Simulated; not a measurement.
# H_i (antibonding, by N) (0) in a 54-atom cell of GaN (F-43m), part 2 of 2

One charge state (0) of a hydrogen interstitial in GaN (F-43m), run in a cell of 54 host atoms with 1 H put in.

Plane-wave PAW DFT, r2SCAN; relaxation and single points of a defect supercell.

So far: The starting structure; Relaxation, r2SCAN.

### Step 3. Single point on the relaxed structure

Level of this step: plane-wave PAW DFT, r2SCAN; single point of a neutral defect supercell on the structure relaxed with r2SCAN; PAW set soft_1.

This run also reports how far each state near the gap is spread, and the spin density at the nuclei.

q0_M1.point/input.yaml

```yaml
crystal:
  checkpoint: "../q0_M1.relax.run"
  host: checkpoint
basis:
  ecutwfc: 500
  xc_grid: 2
hamiltonian:
  xc: r2scan
  pseudopotentials: { kind: paw, paw: { folder: soft_1 } }
kpoints:
  mp_grid: { grid: [2, 2, 2], shift: [0.5, 0.5, 0.5] }
magnetization:
  spin_polarized: true
  initial_magnetization: 1
  spin_locking: { lock_magnetization: hard }
scf:
  occupations: { method: fixed }
  max_iter: 60
output:
  forces: true
  eigenvalues: true
  charged_corrections:
    epsilon: 6.0
    static_epsilon: 10.56
    defect_position: [0.460716, 0.460716, 0.284518]
  eigenstates: { localisation: true }
  populations: true
  efg: {}
checkpoint:
  read: "../q0_M1.relax.run"
  write: "../q0_M1.point.run"
  compress: false
  write_wavefunctions: false
  write_every: 100000
```

The run is started by

```
$ dft run input.yaml --threads 4 --pin off --max-ram 7536MiB --backend cpu --events-out ev --progress --plain --runs-dir out
```

Numbers of over 12 decimals in the logs are rounded to 6 here.

The program printed:

```text
[...]
crystal.checkpoint: the structure is that of <dir>, a `relax` run, at its step 14: its result, under r2scan at a charge of 0 e; 55 atoms read, 0 with a starting moment; crystal.structure_sha256 for this input is
[...]
Crystal: 55 atoms, lattice volume = 642.416 Å³
Basis set: ecut = 500 eV, 16361 PW (Γ), exchange–correlation on 144×144×144 points (8 copies of the dense FFT grid, shifted against one another)
Bands: 299, of which v1, the nominal top of the filled ones, is band 244 counted from 1 (243 counted from 0)
Symmetry: 1 space group operations
[...]
k-points: 4 of 8 (time reversal used)
[...]
Stability of the state it starts from, as read at its close in the collinear treatment: not read, because the mixer in use, unlike msr1, does not test its closes by its own steps (another_mixer); its run was given moments
Starting moments: Σ|m| = 1 μB on 55 of 55 sites; this step starts from the density that it was given
[...]
SCF iter   1: F=—  HF=-112774.543064 eV  |F-HF|=—  |Δ(HF+E_count)|=         —  Δρ=6.03e-7 (↑5.89e-7 ↓6.03e-7)  dr2=5.83e-9  dr2_τ=5.15e-11  dr2_m=8.64e-12  M=1.000 μB ∫|m|=1.126 μB  β_m=1.20  ethr=3.79e-12  ⟨swp⟩=3.0  Hψ=5874  notcnv=0
[...]
SCF iter   2: F=-112774.543064 eV  HF=-112774.543064 eV  |F-HF|=4.92e-9  |Δ(HF+E_count)|=   4.57e-9  Δρ=4.69e-7 (↑4.69e-7 ↓4.68e-7)  dr2=3.67e-9  dr2_τ=2.95e-11  dr2_m=1.67e-12  M=1.000 μB ∫|m|=1.126 μB  ethr=1.20e-12  ⟨swp⟩=2.0  Hψ=4372  notcnv=0
SCF 1 converged in 2 iterations: F = -112774.543064 eV  dr2 = 3.67e-9
[...]
this state was not tested for a lower state beside it, because the mixer in use, unlike msr1, does not test its closes by its own steps (another_mixer; see scf.mixing.algorithm and scf.lower_state_search)
SCF converged after 2 iterations
Magnetization: 1.0000 μB (244.0000 up, 243.0000 down)
Absolute magnetization: 1.1049 μB (∫|ρ↑−ρ↓|, with the PAW one-centre terms)
[...]
Per-site moments (μB) at R_I (Å): [(0.000234936, 0.814908), (0.00503013, 0.813647), (0.000842556, 0.813647), [... 52 left out ...]
Free energy (F): -112774.543064 eV
[...]
Internal energy: -112774.543064 eV  (E = F + TS)
E sigma→0 (E₀):  -112774.543064 eV
Fermi energy:    11.444901 (↑ 11.558232, ↓ 8.728997) eV
[...]
--- Forces (eV/Å), atoms counted from 1 ---
  atom   1  Ga    -0.00155173    -0.00158650    -0.00112602
  atom   2  N     -0.00057719     0.00008400    -0.00002062
  [... 23 atoms left out ...]
  atom  26  N      0.00375560     0.00484107     0.00529041
  atom  27  Ga     0.00161721     0.00080135     0.00506113
  atom  28  N     -0.01111981    -0.00541668    -0.00350597
  [... 2 atoms left out ...]
  atom  31  Ga    -0.00031389     0.00048921    -0.00179757
  atom  32  N      0.00446459    -0.00289928     0.00093648
  atom  33  Ga     0.00011043    -0.00071327     0.00253576
  [... 9 atoms left out ...]
  atom  43  Ga     0.00063598     0.00078447    -0.00163936
  atom  44  N     -0.00068215     0.00007695    -0.00238842
  atom  45  Ga    -0.00034971    -0.00080751     0.00298030
  [... 9 atoms left out ...]
  atom  55  H     -0.00019672     0.00137235    -0.00598453
  max |Σ_I F_I| component: 5.67e-3 eV/Å
--- PAW observables at the nuclei: V_zz in 10²¹ V/m², potentials from the cell's mean, atoms counted from 1 ---
  [... 50 lines on atoms farther from the defect left out ...]
  atom  26  N  V_zz =    -1.469525   η = 0.4101   by run symmetry: allowed
            electrostatic potential = -517.245363 V   contact ρ = 1412.879902 e/Å³   contact ρ_s (e/Å³): all electrons +0.264228, valence +0.270975
  atom  27  Ga V_zz =    +4.782557   η = 0.0714   by run symmetry: allowed
[...]
atom  28  N  V_zz =    +1.512419   η = 0.0126   by run symmetry: allowed
[...]
atom  31  Ga V_zz =    -1.127916   η = 0.0405   by run symmetry: allowed
[...]
atom  32  N  V_zz =    -1.489648   η = 0.3615   by run symmetry: allowed
[...]
atom  33  Ga V_zz =    +4.745256   η = 0.0804   by run symmetry: allowed
[...]
atom  43  Ga V_zz =    -1.127166   η = 0.0442   by run symmetry: allowed
[...]
atom  44  N  V_zz =    -1.484481   η = 0.3613   by run symmetry: allowed
[...]
atom  45  Ga V_zz =    +4.741562   η = 0.0807   by run symmetry: allowed
[...]
atom  55  H  V_zz =    +3.275429   η = 0.0002   by run symmetry: allowed
[...]
--- Band table (eV; the first three rows and the last of 8) ---
[...]
[... further k-points left out ...]
--- Löwdin populations: 55 sites ---
  site symbol       q [e]    m [muB]
     0     Ga     12.1779     0.0018
     1      N      5.7945     0.0053
  [... 23 atoms left out ...]
    25      N      5.8041     0.0152
    26     Ga     12.1719     0.0083
    27      N      5.7744     0.0616
  [... 2 atoms left out ...]
    30     Ga     12.1902     0.0013
    31      N      5.8041     0.0158
    32     Ga     12.1731     0.0092
  [... 9 atoms left out ...]
    42     Ga     12.1902     0.0013
    43      N      5.8041     0.0157
    44     Ga     12.1732     0.0093
  [... 9 atoms left out ...]
    54      H      0.7160     0.0304
  spilling = 0.001681 (of n_electrons = 487.000000)
```

Run time: 83 s. Hardware: 4 threads of Intel Xeon Platinum 8559C (Emerald Rapids), shared host; peak memory 4.9 GiB; 4.8 min of CPU time.

From eigenstates.tsv, first k-point; energies on the run's zero. The participation number counts the atoms that a state is spread over, of 55; bands count from 0.

| spin | band | energy (eV) | occupation | participation | largest share on | share |
| --- | --- | --- | --- | --- | --- | --- |
| down | 237 | 8.060 | 1.00 | 34.2 | N6 | 0.05 |
| down | 238 | 8.110 | 1.00 | 29.6 | N32 | 0.07 |
| down | 239 | 8.293 | 1.00 | 33.1 | N26 | 0.07 |
| down | 240 | 8.298 | 1.00 | 35.8 | N32 | 0.04 |
| down | 241 | 8.684 | 1.00 | 33.5 | N6 | 0.04 |
| down | 242 | 8.729 | 1.00 | 34.7 | N30 | 0.04 |
| down | 243 | 11.332 | 0.00 | 52.8 | Ga29 | 0.04 |
| down | 244 | 12.693 | 0.00 | 9.7 | Ga29 | 0.28 |
| down | 245 | 13.138 | 0.00 | 51.2 | Ga27 | 0.03 |
| down | 246 | 13.389 | 0.00 | 51.0 | Ga25 | 0.03 |
| down | 247 | 13.390 | 0.00 | 48.3 | Ga33 | 0.03 |
| up | 238 | 8.083 | 1.00 | 29.2 | N32 | 0.07 |
| up | 239 | 8.264 | 1.00 | 33.4 | N26 | 0.06 |
| up | 240 | 8.271 | 1.00 | 35.9 | N2 | 0.04 |
| up | 241 | 8.661 | 1.00 | 32.9 | N52 | 0.04 |
| up | 242 | 8.703 | 1.00 | 34.5 | N8 | 0.04 |
| up | 243 | 11.055 | 1.00 | 20.0 | Ga29 | 0.17 |
| up | 244 | 11.868 | 0.00 | 15.5 | Ga29 | 0.22 |
| up | 245 | 13.076 | 0.00 | 50.8 | Ga27 | 0.04 |
| up | 246 | 13.326 | 0.00 | 46.5 | Ga29 | 0.04 |
| up | 247 | 13.339 | 0.00 | 50.8 | Ga29 | 0.03 |
| up | 248 | 13.382 | 0.00 | 49.9 | Ga5 | 0.03 |

Valence electrons by atom (Löwdin), nearest atoms first, with the excess over far atoms of the same element, which can also hold differences between inequivalent host sites (the log counts sites from 0):

| atom | distance from the centre (Å) | electrons | excess |
| --- | --- | --- | --- |
| N28 | 0.47 | 5.774 | -0.020 |
| H55 | 0.55 | 0.716 | - |
| Ga27 | 1.99 | 12.172 | -0.007 |
| Ga45 | 2.00 | 12.173 | -0.006 |
| Ga33 | 2.00 | 12.173 | -0.006 |
| N26 | 2.48 | 5.804 | 0.010 |
| N44 | 2.48 | 5.804 | 0.010 |
| N32 | 2.48 | 5.804 | 0.010 |

The largest moments in the atoms' spheres: Ga29 0.08, N24 0.06, N12 0.06, N30 0.06, N28 0.03, H55 0.02 μB.

Isotropic hyperfine couplings from the contact spin densities (Fermi contact term with core polarisation, no dipolar part), the largest:

| atom | isotope | distance from the centre (Å) | contact spin density (e/Å³) | A (MHz) |
| --- | --- | --- | --- | --- |
| Ga29 | 69Ga | 3.13 | 16.6 | 2644.4 |
| Ga25 | 69Ga | 4.34 | 0.830 | 132.2 |
| Ga19 | 69Ga | 4.35 | 0.739 | 117.8 |
| Ga7 | 69Ga | 4.35 | 0.738 | 117.7 |
| H55 | 1H | 0.55 | 0.139 | 92.0 |
| N28 | 14N | 0.47 | 1.86 | 89.2 |
| N30 | 14N | 4.18 | 1.12 | 53.7 |
| N24 | 14N | 4.17 | 1.09 | 52.4 |
| N12 | 14N | 4.18 | 1.09 | 52.3 |
| Ga9 | 69Ga | 4.94 | 0.239 | 38.1 |

From the caveats of place-levels on the r2SCAN run of this state at a 2×2×2 shifted mesh, each cut to its opening words:

- charge 0 (1 μB): a band-filling correction moves a carrier to the host's band edge, which changes its energy by -0.504 eV
- charge 0 (1 μB): flagged: stability check not made

### Step 4. What came out

```
charge                                                                 : 0
total moment                                                           : 1.00 μB, locked in the input
energy gained in the first finished relaxation of this state as set up : 2.06 eV, from the start as set up
largest displacement from the places given at the start                : 0.57 Å
neighbours of H55                                                      : N 1.02, N 2.16, N 2.16, N 2.17, Ga 2.17, Ga 2.17, Ga 2.17 Å
states at the filling edge                                             : highest filled above lowest empty
```

At charge 0 the cell relaxes by 2.06 eV from its start (a figure that depends in part on that start) in its first finished relaxation; after the last one (r2SCAN) atoms stand up to 0.57 Å from the places given at the start. place-levels (r2SCAN) holds charge 0 at 1 μB, and puts (+1/0) at 2.43 eV (with band filling) (no change of the lowest state) and (0/−1) at 2.27 eV (with band filling) (no change of the lowest state) above the valence top, with a gap of 1.87 eV. The energy fell by 2.055 eV from the randomly displaced start; against the sites as typed, N28 ends farthest off, by 0.57 Å, once the mean shift is taken out. Under r2SCAN at a 2×2×2 shifted mesh, the highest filled level lies above the lowest empty one, over k-points or spin channels, which fixed occupations don't describe. Under r2SCAN at a 2×2×2 shifted mesh, the place-levels run that reads this state adds a band-filling term of -0.50 eV, which it does where it finds carriers beyond a band edge of the host. What this leaves open: r2SCAN makes the gap too small and tends to spread out bound carriers.

[Logs are printed without paths, hosts, clocks, repeated set-up lines and the standing remarks that a program may print on its own settings, such as how far it seeks lower states.]

[Hosts, paths, dates, database ids (printed as entryN), source tags and the programs' standing remarks are cut or masked in the printed files.]

[A defect's name tells the site on which it was built; relaxed atoms can leave that site.]

[For some hosts the program warned that the k-mesh of the response run may be too coarse for force constants and the static dielectric constant; such warnings are not shown here.]
